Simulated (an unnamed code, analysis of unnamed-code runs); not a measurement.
Records of electronic-structure calculations.

## A hop of H in MgH2 (Pbcn), charge +1

The cell holds 47 atoms: 16 Mg and 31 H. Its edges and angles: a = 8.549 Å, b = 8.549 Å, c = 8.549 Å, α = 116.9°, β = 101.8°, γ = 110.1°. It derives from MgH2 (space group Pbcn). Nearest the centre at fractional (0.499, 0.750, 0.750): H24 at 1.09 Å, Mg6 at 1.75 Å, Mg16 at 1.75 Å, H28 at 2.30 Å, H38 at 2.36 Å, H45 at 2.41 Å, H20 at 2.50 Å, H39 at 2.93 Å. The cell carries charge +1.

```yaml
method: plane-wave PAW DFT, PBEsol; relaxation of all atoms of a defect supercell at fixed charge in a uniform background (and 2 further levels or steps)
program: unnamed code
settings_of_one_run: cutoff 420 eV, 1×1×1 k-mesh, hop length ideal 2.47952 Å
cost: 4 runs, 51 s in all on 4 threads of Arm Neoverse V2, shared host (the runs of this entry)
notes: The cell carries charge +1 in a uniform background. One k-point samples the zone, so gaps and level spacings can miss the band edges.
barrier_forward: 0.40 eV
barrier_backward: 0.40 eV
end_less_start: 0.00 eV
hop_length: 2.15 Å
band_iterations_as_the_log_counts_them: 5
```

The top of the band lies 0.40 eV above the start and 0.40 eV above the end, which are alike in energy and neighbours. For hydrogen, zero-point energy and tunnelling change the rate much, so no rate follows from this barrier alone.

**A hop of H in MgH2 (Pbcn), charge +1**

The cell holds 95 atoms: 32 Mg and 63 H. Cell: a = 8.952 Å, b = 10.787 Å, c = 9.789 Å, α = 90.0°, β = 90.0°, γ = 90.0°. It derives from MgH2 (space group Pbcn). Nearest the centre at fractional (0.751, 0.499, 0.500): H80 at 1.12 Å, Mg49 at 1.72 Å, Mg86 at 1.76 Å, H83 at 2.24 Å, H65 at 2.35 Å, H55 at 2.42 Å, H93 at 2.48 Å, H53 at 2.98 Å. The cell carries charge +1.

```yaml
method: plane-wave PAW DFT, PBEsol; relaxation of all atoms of a defect supercell at fixed charge in a uniform background (and 1 further level or step)
program: unnamed code
settings_of_one_run: cutoff 420 eV, 1×1×1 k-mesh, hop length ideal 2.47952 Å
cost: 3 runs, 3.2 min in all on 4 threads of Arm Neoverse V2, shared host (the runs of this entry)
notes: The cell carries charge +1 in a uniform background. One k-point samples the zone, so gaps and level spacings can miss the band edges. Limits: one k-point off the zone centre stands for the whole zone; periodic copies of the defect are only 9.0 Å apart.
barrier_forward: 0.37 eV
barrier_backward: 0.37 eV
end_less_start: 0.00 eV
hop_length: 2.26 Å
band_iterations_as_the_log_counts_them: 4
```

The top of the band lies 0.37 eV above the start and 0.37 eV above the end, which are alike in energy and neighbours. For hydrogen, zero-point energy and tunnelling change the rate much, so no rate follows from this barrier alone.

[Logs are printed without paths, hosts, clocks, repeated set-up lines and the standing remarks that a program may print on its own settings, such as how far it seeks lower states.]

[Hosts, paths, dates, database ids (printed as entryN), source tags and the programs' standing remarks are cut or masked in the printed files.]
